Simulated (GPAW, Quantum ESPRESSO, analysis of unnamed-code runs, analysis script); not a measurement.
## V_H in AlH3 (R-3c): levels and formation energies (GPAW)

At which Fermi levels does V_H in AlH3 (R-3c) change its charge? Model: a cell of 64 host atoms with 1 H taken out.

Method: GPAW plane-wave PAW DFT, PBEsol, in GPAW 26.7.0.

### 1. The starting structure

The cell holds 63 atoms: 16 Al and 47 H. Its edges and angles: a = 9.315 Å, b = 9.315 Å, c = 9.315 Å, α = 55.6°, β = 55.6°, γ = 55.6°. It derives from AlH3 (space group R-3c). Nearest the centre at fractional (0.375, 0.548, 0.702): Al25 at 1.73 Å, Al57 at 1.73 Å, H30 at 2.42 Å, H23 at 2.42 Å, H13 at 2.42 Å, H28 at 2.42 Å, H31 at 2.46 Å, H42 at 2.46 Å.

As a file:

```xyz
63
Lattice="4.3441 2.5081 7.8486 -4.3441 2.5081 7.8486 0.0000 -5.0161 7.8486" Properties=species:S:1:pos:R:3 pbc="T T T"
Al    0.0000    0.0000    5.8865
Al    0.0000    0.0000    0.0000
H    -0.7520    1.2056    4.9054
H     1.4201    0.0484    4.9054
H     0.6681    1.2540    6.8675
H    -1.4201   -0.0484    6.8675
H     0.7520   -1.2056    6.8675
H    -0.6681   -1.2540    4.9054
Al    0.0000   -2.5081    9.8108
Al    0.0000   -2.5081    3.9243
H    -0.7520   -1.3024    8.8297
H     1.4201   -2.4597    8.8297
H     0.6681   -1.2540   10.7918
H    -1.4201   -2.5565   10.7918
H     0.7520   -3.7137   10.7918
H    -0.6681   -3.7621    8.8297
Al   -2.1720    1.2540    9.8108
Al   -2.1720    1.2540    3.9243
H    -2.9240    2.4597    8.8297
H    -0.7520    1.3024    8.8297
H    -1.5039    2.5081   10.7918
H    -3.5921    1.2056   10.7918
H    -1.4201    0.0484   10.7918
H    -2.8402    0.0000    8.8297
Al   -2.1720   -1.2540   13.7351
Al   -2.1720   -1.2540    7.8486
H    -2.9240   -0.0484   12.7540
H    -1.5039    0.0000   14.7161
H    -3.5921   -1.3024   14.7161
H    -1.4201   -2.4597   14.7161
H    -2.8402   -2.5081   12.7540
Al    2.1720    1.2540    9.8108
Al    2.1720    1.2540    3.9243
H     1.4201    2.4597    8.8297
H     3.5921    1.3024    8.8297
H     2.8402    2.5081   10.7918
H     0.7520    1.2056   10.7918
H     2.9240    0.0484   10.7918
H     1.5039    0.0000    8.8297
Al    2.1720   -1.2540   13.7351
Al    2.1720   -1.2540    7.8486
H     1.4201   -0.0484   12.7540
H     3.5921   -1.2056   12.7540
H     2.8402    0.0000   14.7161
H     0.7520   -1.3024   14.7161
H     2.9240   -2.4597   14.7161
H     1.5039   -2.5081   12.7540
Al    0.0000    2.5081   13.7351
Al    0.0000    2.5081    7.8486
H    -0.7520    3.7137   12.7540
H     1.4201    2.5565   12.7540
H     0.6681    3.7621   14.7161
H    -1.4201    2.4597   14.7161
H     0.7520    1.3024   14.7161
H    -0.6681    1.2540   12.7540
Al    0.0000    0.0000   17.6594
Al    0.0000    0.0000   11.7729
H    -0.7520    1.2056   16.6783
H     1.4201    0.0484   16.6783
H     0.6681    1.2540   18.6404
H    -1.4201   -0.0484   18.6405
H     0.7520   -1.2056   18.6404
H    -0.6681   -1.2540   16.6783
```

The host's dielectric constants go in as inputs: (5.00, 5.00, 5.21) along x, y and z for the electrons alone, (11.75, 11.75, 14.61) along x, y and z with the ions, from a response run on this crystal (DFPT, PBEsol, ph.x of Quantum ESPRESSO) at that run's own cell.

The cell's shortest repeat is 8.7 Å.

### 2. GPAW: the charge states

Each charge needs its own total energy at its own relaxed structure. GPAW starts from the structures that Quantum ESPRESSO relaxed in the same cell. A uniform background keeps charged cells neutral.

Method: GPAW plane-wave PAW DFT, PBEsol. One state in full; the table below says how the others differ.

Input file run.py:

```python
import numpy as np
from ase.io import read, write
from ase.parallel import parprint, world
from gpaw import GPAW, PW
from gpaw import setup_paths
from ase.optimize import BFGS

setup_paths.insert(0, '.')
atoms = read('POSCAR')
calc = GPAW(mode=PW(550),
            xc='PBEsol',
            kpts=[[0.25, 0.25, 0.25]],
            charge=-1,
            occupations={'name': 'fermi-dirac', 'width': 0.001},
            nbands=56,
            convergence={'density': 1e-05, 'forces': 0.001},
            maxiter=150,
            symmetry='off',
            txt='gpaw.txt')
atoms.calc = calc
opt = BFGS(atoms, trajectory='relax.traj', logfile='-')
done = opt.run(fmax=0.025, steps=80)
parprint('Converged:', done)
energy = atoms.get_potential_energy()
forces = atoms.get_forces()
parprint(f'Energy: {energy:.6f} eV, largest force {np.linalg.norm(forces, axis=1).max():.4f} eV/A')
calc.write('gs.gpw')
write('final.xyz', atoms)
for s in range(calc.get_number_of_spins()):
    parprint('Levels (eV), spin', s, calc.get_eigenvalues(kpt=0, spin=s)[-16:].round(3))
field = calc.get_electrostatic_potential()
if world.rank == 0:
    np.save('potential.npy', field)
field = calc.get_pseudo_density()
if world.rank == 0:
    np.save('density.npy', field)
```

Input file POSCAR:

```
Al H  Al H  Al H  Al H  Al H  Al H  Al H  Al H 
 1.0000000000000000
     4.3440843242390308    2.5080583060399326    7.8486105121096168
    -4.3440843242390308    2.5080583060399388    7.8486105121096168
     0.0000000000000000   -5.0161164121917476    7.8486105112058651
 Al  H   Al  H   Al  H   Al  H   Al  H   Al  H   Al  H   Al  H  
   2   6   2   6   2   6   2   5   2   6   2   6   2   6   2   6
Direct
  0.2500908992937521  0.2498839173787553  0.2500782356160959
  0.0059467605920427 -0.0055976429190845 -0.0058030106097882
[... 10 atom lines left out ...]
  0.4515900189142375  0.2950498472836933  0.6328872196767841
  0.1242218219869787  0.4507296593386572  0.8004713860423833
[... 8 atom lines left out ...]
  0.2923376065950725  0.6310831089836113  0.4515920250952862
[... 1 atom line left out ...]
  0.2716636769588431  0.7168453364941314  0.7397494732825473
[... 1 atom line left out ...]
  0.2046219375417162  0.8833101175478595  0.5390122965013732
  0.4576352331385803  0.7983490485094666  0.6189217714403589
[... 1 atom line left out ...]
  0.2986628124653936  0.6171104348577159  0.9547914423456099
  0.0487876677701252  0.6977872420990471  0.8796498797860911
[... 10 atom lines left out ...]
  0.7012934324640437  0.3702986461510849  0.5520656911541333
[... 2 atom lines left out ...]
  0.6258009552021749  0.4494127647495512  0.7990581499791223
[... 9 atom lines left out ...]
  0.5452974450979300  0.7109949018493905  0.3665260409632083
[... 1 atom line left out ...]
  0.4785150154357495  0.5098175650656981  0.5331485868176283
[... 5 atom lines left out ...]
  0.5485507067965861  0.7026275642064365  0.8714298821326408
```

The run is started by

```sh
> gpaw-setup -f PBEsol Al H
> OMP_NUM_THREADS=1 mpirun -n 8 gpaw python run.py > stdout
```

The log of the run:

```text
[shortened: banners, details of potentials and solvers, and blank lines are left out]
Input parameters:
  mode=PW(ecut=550.0),
  charge=-1,
  convergence={'density': 1e-05, 'forces': 0.001},
  kpts=KPoints(kpts=array([[0.25, 0.25, 0.25]])),
  maxiter=150,
  nbands=56,
  occupations=Occupations(name='fermi-dirac', width=0.001),
  symmetry=Symmetry(point_group=False, time_reversal=False),
  xc=XC(name='PBEsol')
Atoms  # Å, Bohr magnetons
|    | symbol |         x |         y |         z |    initial magnetic moments |
|  0 |     Al |  0.000899 | -0.000456 |  5.886874 | ( 0.0000,  0.0000,  0.0000) |
[...]
Unit cell  # Å
| periodic |         x |         y |        z |  lengths |    angles |
|      yes |  4.344084 |  2.508058 | 7.848611 | 9.314618 | 55.598204 |
|      yes | -4.344084 |  2.508058 | 7.848611 | 9.314618 | 55.598204 |
|      yes |  0.000000 | -5.016116 | 7.848611 | 9.314618 | 55.598204 |
Number of symmetries: 1
|   | kind |            matrix            |
| 0 |  E   |  1, 0, 0,  0, 1, 0,  0, 0, 1 |
BZ-sampling:
  Number of BZ points: 1
  Number of IBZ points: 1
K-points  # in reciprocal-cell coordinates
|   |                                coordinates |     weight |
| 0 | (  0.25000000,   0.25000000,   0.25000000) | 1.00000000 |
Plane wave coefficients: 15024
Cutoff: 550.0 eV
Spin-components: 1 (collinear spins)
Bands:           56
Projectors:      221
Spin-degeneracy: 2
Datatype:        complex128
Density:
  Valence electrons: 95.0
  Components: 1
  Grid points: [54 54 54]
  Charge: -1.0  # |e|
Potential:
  Grid points: [54 54 54]
species:
  Al:
    valence: 3
[...]
|iter:  12| | -219.380681c| -9.17c| -5.42c|-4.23c|
Converged in 12 steps
[...]
Energy contributions relative to reference atoms: (reference = -106017.531031)
Energy contributions:
  Kinetic:         222.097721
  Coulomb:        -199.140568
  Zero:             -0.141097
  External:          0.000000
  Xc:             -242.196737
  Entropy:          -0.000000
[...]
Free energy:    -219.380681
  Extrapolated:   -219.380681
[...]
Fermi level: 3.304
[...]
| band index |      eig [eV] | occ [0-2] |
|          0 |        -7.866 |     2.000 |
[...]
Gap: 1.351 eV
[...]
Forces  # eV/Ang
|        x |        y |        z |
| -0.00638 | -0.00359 | -0.00985 |  # Al   0
[...]
SCF iterations
|iter     | |      energy | eigst |  dens |force |
|iter:   1| | -219.380953c| -6.29 |       |      |
|iter:   2| | -219.380951c| -8.22c| -3.89 |      |
|iter:   3| | -219.380944c| -7.01 | -3.93 |      |
|iter:   4| | -219.380944c| -7.39 | -4.30 |      |
|iter:   5| | -219.380944c| -7.77c| -4.71 |      |
|iter:   6| | -219.380944c| -8.52c| -5.24c|-2.07 |
|iter:   7| | -219.380944c| -9.38c| -5.61c|-3.75c|
Converged in 7 steps
[...]
Energy contributions relative to reference atoms: (reference = -106017.531031)
Energy contributions:
  Kinetic:         222.002131
  Coulomb:        -199.065971
  Zero:             -0.140845
  External:          0.000000
  Xc:             -242.176259
  Entropy:          -0.000000
[...]
Free energy:    -219.380944
  Extrapolated:   -219.380944
[...]
Fermi level: 3.304
[...]
| band index |      eig [eV] | occ [0-2] |
|          0 |        -7.866 |     2.000 |
[...]
Gap: 1.352 eV
[...]
Forces  # eV/Ang
|        x |        y |        z |
| -0.00378 | -0.00226 | -0.00655 |  # Al   0
[key lines of the parts left out:]
dipole moment: (-43.420784, 25.796282, -11.991396)  # |e|*Ang
```

Elapsed: 19 s, on 8 MPI ranks of Arm Neoverse V2, shared host; peak memory 2.2 GiB.

The runs, on 8 MPI ranks of Arm Neoverse V2, shared host:

```csv
charge,moment held (μB),k-points,occupations,outcome,force calls,largest force component (eV/Å),time
−1,no spin,"one point at (¼, ¼, ¼)",0.001 eV wide,converged,2,0.021,19 s
−1,no spin,2×2×2 shifted by half a step,0.001 eV wide,converged,1,0.074,99 s
+1,no spin,"one point at (¼, ¼, ¼)",0.001 eV wide,converged,5,0.015,36 s
+1,no spin,2×2×2 shifted by half a step,0.001 eV wide,converged,1,0.12,60 s
0,1,"one point at (¼, ¼, ¼)",0.001 eV wide,converged,6,0.011,87 s
0,1,2×2×2 shifted by half a step,0.001 eV wide,converged,1,0.079,2.9 min
```

### 3. Corrections and levels

A charged cell interacts with its periodic copies and the background. The energy of a point charge, screened by the host's static dielectric constant, removes the leading part. The potential at far atoms (Gaussian weight of 0.7 Å), less the host's and less the model's, gives a shift, which enters times the charge.

The host is the defect-free supercell at the same k-points; band edges come from the unit cell, dense mesh. Chemical potentials: Al (fcc) and H (H2 molecule), in the same program.

GPAW, by state, in eV:

| charge | moment (μB) | energy over the host, electrons at the valence top | point-charge term | shift at far sites | its spread | correction |
| --- | --- | --- | --- | --- | --- | --- |
| −1 | 0 | 6.804 | 0.206 | 0.057 | 0.093 | 0.149 |
| +1 | 0 | 2.173 | 0.206 | -0.060 | 0.134 | 0.145 |
| 0 | 1 | 4.704 | 0.000 | 0.009 | 0.028 | 0.000 |

Potentials at atomic sites for charge −1, some of the atoms:

| atom | distance from the model charge, at the starting site (Å) | potential less the host's (eV) | point-charge model (eV) |
| --- | --- | --- | --- |
| Al25 | 1.433 | 0.452 | 0.391 |
| H28 | 2.438 | 0.183 | 0.097 |
| H45 | 2.479 | -0.003 | 0.089 |
| H3 | 2.612 | -0.076 | 0.044 |
| H29 | 3.291 | 0.724 | -0.017 |
| H54 | 3.501 | -0.004 | -0.031 |
| Al48 | 3.897 | -0.007 | -0.054 |
| Al1 | 4.007 | -0.114 | -0.054 |
| H44 | 4.285 | -0.039 | -0.061 |
| H53 | 4.301 | 0.032 | -0.070 |
| H4 | 4.322 | -0.062 | -0.053 |
| H46 | 4.359 | -0.067 | -0.071 |
| H58 | 4.630 | -0.024 | -0.069 |
| H19 | 4.668 | -0.042 | -0.070 |
| Al2 | 4.751 | 0.034 | -0.081 |
| H50 | 4.949 | -0.066 | -0.070 |

Levels between the charges obtained, the lowest state of each, in eV from the valence top:

```
 level  corrected  uncorrected
(+1/0)      2.386        2.531
(0/−1)      2.249        2.100
```

Limit set by the element alone; other compounds of these elements are not counted. Chemical potentials from the elements' reference states: Al 0.00 eV, H -0.04 eV. Formation energy by charge state (Al-rich; gap 2.35 eV):

| charge | at valence top (eV) | at conduction bottom (eV) | correction included (eV) |
| --- | --- | --- | --- |
| +1 | -1.08 | 1.27 | 0.15 |
| 0 | 1.31 | 1.31 | 0.00 |
| −1 | 3.55 | 1.20 | 0.15 |

Fermi level (eV), lowest formation energy (eV) and a bar from the least value:
```
     0.00      -1.08 
     0.21      -0.87 ###
     0.43      -0.65 ######
     0.64      -0.44 ########
     0.86      -0.23 ###########
     1.07      -0.01 ##############
     1.28       0.20 #################
     1.50       0.42 ####################
     1.71       0.63 #######################
     1.93       0.85 #########################
     2.14       1.06 ############################
     2.35       1.20 ##############################
```

Limit set by the element alone; other compounds of these elements are not counted. Chemical potentials from the elements' reference states: H 0.00 eV, Al -0.11 eV. Formation energies (H-rich), with the Fermi level at the valence top and at the conduction bottom (gap 2.35 eV):

```
charge  at valence top (eV)  at conduction bottom (eV)  correction included (eV)
    +1                -1.04                       1.31                      0.15
     0                 1.34                       1.34                      0.00
    −1                 3.59                       1.24                      0.15
```

(Fermi level (eV), lowest formation energy (eV)): (0.00, -1.04), (0.21, -0.83), (0.43, -0.62), (0.64, -0.40), (0.86, -0.19), (1.07, 0.02), (1.28, 0.24), (1.50, 0.45), (1.71, 0.67), (1.93, 0.88), (2.14, 1.09), (2.35, 1.24)

### 4. What came out

| Quantity | Value |
| --- | --- |
| gap of the host | 2.35 eV |
| formation energy at charge plus 1, Fermi level at the valence top, the exchanged atoms from their elements | -1.04 eV |

With GPAW, V_H has (+1/−1) at 2.32 eV from the valence top, in doubt (see the remarks), in a gap of 2.35 eV (charges −1 to +1 were run). The largest correction, 0.149 eV at charge −1, is 0.206 eV from the point charge and -0.057 eV from the shift. Of the steps between neighbouring charges, (+1/0) (2.39 eV) lies outside the gap. Where such a step puts a carrier into a host band, it costs more at these k-points than at the band edge (no band-filling term is applied), and its value means little; where the carrier stays bound, the too small gap or a large relaxation puts the step outside. The step into charge 0 lies higher than the step out of it, so by these energies that charge is never the lowest (negative-U order). (+1/−1) lies within 0.15 eV of a band edge, inside the error of the method. The potential shift scatters over the far sites; times the charge that is up to 0.13 eV, a measure of how far the corrections hold. At the relaxations' single k-point the defect-free supercell missed the unit cell's energy by 0.02 eV an atom, so the energies were taken again on a 2×2×2 mesh, where forces reach 0.12 eV/Å: the structures are not quite minima there. Under Al-rich conditions the lowest formation energy of the charges run is negative for Fermi levels from 0.00 to 1.08 eV. Under H-rich conditions the lowest formation energy of the charges run is negative for Fermi levels from 0.00 to 1.04 eV. The elemental reference is the H2 molecule, taken at 0 K, with no correction of the binding and no zero-point energy. Limits: periodic copies of the defect are only 8.7 Å apart; PBEsol makes the gap too small and tends to spread out bound carriers; force components of up to 0.12 eV/Å remain in a run at the final settings.

[Logs are printed without paths, hosts, clocks, repeated set-up lines and the standing remarks that a program may print on its own settings, such as how far it seeks lower states.]

[Hosts, paths, dates, database ids (printed as entryN), source tags and the programs' standing remarks are cut or masked in the printed files.]

[Where a table of states has a column of steps, it counts the stored structures, which are thinned; the runs took as many ionic steps or more.]

[For some hosts the program warned that the k-mesh of the response run may be too coarse for force constants and the static dielectric constant; such warnings are not shown here.]

[This study's Quantum ESPRESSO runs used version 7.5.]
